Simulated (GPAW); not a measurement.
# S K ELNES/XANES of NaTiS2 (P-3m1) from DFT, part 2 of 2

Aim: the near-edge shape at the S K edge of NaTiS2 (P-3m1), and what the core hole does to it.

GPAW 26.7.0; X-ray absorption from dipole matrix elements to empty bands, plane-wave PAW LDA.

So far. Step 5 (Spectrum with XCH, S atom 2): Main maxima below 24 eV (height): 0.6 eV (0.77), 2.0 eV (1.35), 4.1 eV (1.12), 8.4 eV (1.53), 12.6 eV (1.00) and 19.7 eV (0.97).  Step 5 (Spectrum with XCH, S atom 2): The total-energy difference is 2473.58 eV. One term is added: -16.82 eV, since the hole is spin-paired here and a spin-polarised one costs that much less in the free atom (computed apart). The photon energy is then 2456.76 eV.

## Step 7: Spectrum with XCH, S atom 2

A smaller cell brings the holes closer; here they are 3.6 Å apart.

Changed against the first core-hole run: supercell atoms from 16 to 8; the field's mesh follows (4×4×4 to 8×8×2).

Input file xas.py:

```python
import numpy as np
from ase import Atoms
from ase.parallel import parprint, paropen
from gpaw import GPAW, PW, FermiDirac, Mixer, MixerDif, setup_paths
from gpaw.test import gen
setup_paths.insert(0, '.')
gen('S', name='fch1s', xcname='LDA', corehole=(1, 0, 1), write_xml=True)
from gpaw.mpi import world
world.barrier()

atoms = Atoms('Ti2S4Na2',
    cell=[[3.55738217, 0, 0],
     [-1.77869109, 3.08078333, 0],
     [0, 0, 13.44163425]],
    scaled_positions=[[0, 0, 0],
     [0, 0, 0.5],
     [0.33333333, 0.66666667, 0.10552877],
     [0.33333333, 0.66666667, 0.60552877],
     [0.66666667, 0.33333333, 0.39447123],
     [0.66666667, 0.33333333, 0.89447123],
     [0, 0, 0.25],
     [0, 0, 0.75]],
    pbc=True)
atoms.calc = calc = GPAW(legacy_gpaw=True, mode=PW(500), xc='LDA', setups={2: 'fch1s'},
    kpts={'size': (8, 8, 2), 'gamma': True}, occupations=FermiDirac(0.1),
    charge=-1, mixer=Mixer(0.1, 5, 50), maxiter=150,
    convergence={'density': 0.0001}, txt='scf.txt')
energy = atoms.get_potential_energy() + calc.get_reference_energy()
ef = calc.get_fermi_level()
out = dict(energy=energy, fermi=ef, forces=atoms.get_forces().tolist())
parprint(f'all-electron energy {energy:.4f} eV, Fermi level {ef:.4f} eV')
ev = np.array([[calc.get_eigenvalues(k, s) for k in range(len(calc.get_ibz_k_points()))] for s in range(calc.get_number_of_spins())])
out['homo'], out['lumo'], out['counts'] = ev[ev < ef].max(), ev[ev > ef].min(), sorted(set((ev < ef).sum((0, 2)).tolist()))
out['filled'] = (ev[:, 0] < ef).sum(1).tolist()

from ase.units import Ha
from gpaw.xas import dipole_matrix_elements
nb = int(calc.get_number_of_electrons() / 2) + 101
top, nb = nb, nb + 8 + nb // 12
nscf = calc.fixed_density(kpts={'size': (10, 10, 3), 'gamma': True}, nbands=nb,
    convergence={'bands': top, 'eigenstates': 1e-5}, maxiter=60, txt='nscf.txt')
cell = atoms.cell.array
ops = [cell.T @ U.T @ np.linalg.inv(cell.T) for U in nscf.wfs.kd.symmetry.op_scc]
E = np.arange(-6, 34, 0.1)
fwhm = np.interp(E, [4, 25], [0.9, 3.5])
Y, X, zero, highest = 0, 0, 1e9, 1e9
for spin in range(nscf.get_number_of_spins()):
    wfs = nscf.wfs
    A = dipole_matrix_elements(wfs.setups[2])
    eps = np.zeros((wfs.kd.nibzkpts, nb))
    d = np.zeros((3, A.shape[1], wfs.kd.nibzkpts, nb), complex)
    for kpt in wfs.kpt_u:
        if kpt.s == spin and 2 in kpt.P_ani:
            eps[kpt.k] = kpt.eps_n * Ha
            d[:, :, kpt.k] = (kpt.weight * wfs.nspins / 2) ** 0.5 * np.inner(A, kpt.P_ani[2])
    world.sum(eps)
    world.sum(d)
    T = np.einsum('amkn,bmkn->abkn', d, d.conj()).real
    T = sum(np.einsum('ai,ijkn,bj->abkn', R, T, R) for R in ops) / len(ops)
    empty = eps > ef
    zero, highest = min(zero, eps[empty].min()), min(highest, eps[:, top - 1].min())
    lines = [(eps, T, empty)] if spin == 0 else lines + [(eps, T, empty)]
for eps, T, empty in lines:
    f = np.einsum('aakn->akn', T).reshape(3, -1)
    x = eps.ravel() - zero
    w = np.interp(x, E, fwhm) / 2.35482
    g = np.exp(-0.5 * ((E[:, None] - x) / w) ** 2) / (w * (2 * np.pi) ** 0.5)
    Y = Y + (f * empty.ravel()) @ g.T
    X = X + (f * ~empty.ravel()) @ g.T
out.update(E=E.round(2).tolist(), xas=Y.tolist(), xes=X.tolist(), zero=zero, valid=highest - zero, nk=len(eps), nb=nb)
for i in range(0, len(E), 10):
    parprint(f'{E[i]:7.2f}', *(f'{v:10.3e}' for v in Y[:, i]))
import json
with paropen('out.json', 'w') as f:
    json.dump(out, f)
```

Started as:

```bash
> OMP_NUM_THREADS=1 mpirun -n 4 gpaw python xas.py
```

It took 7.1 min on 4 MPI ranks of Arm Neoverse V2, shared host; peak memory 0.88 GiB.

These settings depart from the first run's and aren't meant as converged.

The scaled spectrum changes by 21 % r.m.s. Another feature, at 5.4 eV (1.52), becomes the highest below 16 eV; the one at 8.4 eV is gone.

```tsv
E (eV)	first run	this run
-2.0	0.00	0.00
-0.5	0.07	0.06
1.0	0.69	0.70
2.5	0.94	0.88
4.0	1.10	1.12
5.5	1.16	1.52
7.0	1.26	1.43
8.5	1.52	1.03
10.0	1.12	0.84
11.5	0.95	0.96
13.0	0.99	0.93
14.5	0.84	0.79
16.0	0.81	0.85
17.5	0.87	0.92
19.0	0.95	0.94
20.5	0.94	0.80
22.0	0.80	0.72
23.5	0.72	0.69
25.0	0.72	0.70
26.5	0.72	0.71
28.0	0.71	0.73
29.5	0.76	0.90
31.0	1.00	1.16
```

## Step 8: What the core hole does

Both curves are counted from their own zero, so only the shift of weight within the empty states shows.

```tsv
E (eV)	no hole	XCH
-2.0	0.00	0.00
-1.0	0.00	0.00
0.0	0.40	0.41
1.0	0.84	0.69
2.0	1.33	1.35
3.0	0.70	0.43
4.0	0.56	1.10
5.0	0.90	1.02
6.0	0.91	1.20
7.0	1.09	1.26
8.0	1.38	1.50
9.0	1.50	1.43
10.0	1.30	1.12
11.0	1.06	0.96
12.0	1.01	0.98
13.0	1.13	0.99
14.0	1.09	0.89
15.0	0.92	0.82
16.0	0.83	0.81
17.0	0.83	0.84
18.0	0.87	0.90
19.0	0.92	0.95
20.0	0.96	0.97
21.0	0.95	0.90
22.0	0.88	0.80
23.0	0.79	0.74
24.0	0.72	0.71
25.0	0.69	0.72
26.0	0.70	0.73
27.0	0.69	0.72
28.0	0.67	0.71
29.0	0.64	0.73
30.0	0.64	0.82
31.0	0.70	1.00
32.0	0.84	1.20
```

With each curve scaled to its own mean, the area from −2 to 6 eV with the hole is 5.6 against 5.2, and the centre of weight from −1 to 20 eV moves by -0.2 eV (first and strongest maxima below 20 eV: 0.7 eV (0.92), 2.4 eV (1.67), 8.9 eV (1.50) and 13.3 eV (1.14) without the hole, 0.6 eV (0.77), 2.0 eV (1.35), 4.1 eV (1.12) and 8.4 eV (1.53) with it); the shape changes all the same, by 18 % r.m.s.

## Step 9: Outcome

```yaml
absorber_and_edge: S K, atom 2 of the ground-state input (counted from 1)
surroundings: 3 Ti at 2.50 Å and 3 Na at 2.83 Å (distorted trigonal prismatic, site symmetry 3m)
highest_intensity_below_16_ev: 8.4 eV above the zero, height 1.53
photon_energy_of_the_zero_with_the_added_terms: 2456.8 eV (raw 2473.6 eV; LDA puts this hole about 9 eV below PBE, itself good to a few eV)
```

What this shows: The S K edge of atom 2, with 3 Ti at 2.50 Å and 3 Na at 2.83 Å (distorted trigonal prismatic, site symmetry 3m), has its highest intensity of the first 16 eV at 8.4 eV above the zero, near 2465 eV in photon energy (LDA puts this hole about 9 eV below PBE, itself good to a few eV), 1.5 times the mean level of the first 20 eV (Gaussian full width 0.9 eV up to 4 eV, rising linearly to 3.5 eV at 25 eV). With each curve scaled to its own mean, the area from −2 to 6 eV with the hole is 5.6 against 5.2, and the centre of weight from −1 to 20 eV moves by -0.2 eV (first and strongest maxima below 20 eV: 0.7 eV (0.92), 2.4 eV (1.67), 8.9 eV (1.50) and 13.3 eV (1.14) without the hole, 0.6 eV (0.77), 2.0 eV (1.35), 4.1 eV (1.12) and 8.4 eV (1.53) with it); the shape changes all the same, by 18 % r.m.s. A cell with holes 3.6 Å apart changes the curve by 21 % r.m.s. (20 % after the best shift). At the S K edge of atom 2 polarisation matters most near 3.9 eV, where the curves differ by 1.6 on this scale. 1 further run of this session is left out of this account as redundant. The primitive cell holds an odd number of electrons, so a spin-paired run has to come out metallic; that is right for a metal, but some such compounds are magnetic or distorted insulators. The structure is a computed Materials Project entry and may be a hypothetical form.

[Logs are printed without paths, hosts, clocks, repeated set-up lines and the standing remarks that a program may print on its own settings, such as how far it seeks lower states.]

[Hosts, paths, dates, database ids (printed as entryN), source tags and the programs' standing remarks are cut or masked in the printed files.]

[Lists of maxima count a maximum above −3 eV only where it reaches 4 % of the highest in the window and stands out from its surroundings by 2 % of it (1.5 % where it reaches 55 %); shoulders and weaker maxima are passed over, and of the rest the first, up to two pre-edge ones and the few strongest are named.]
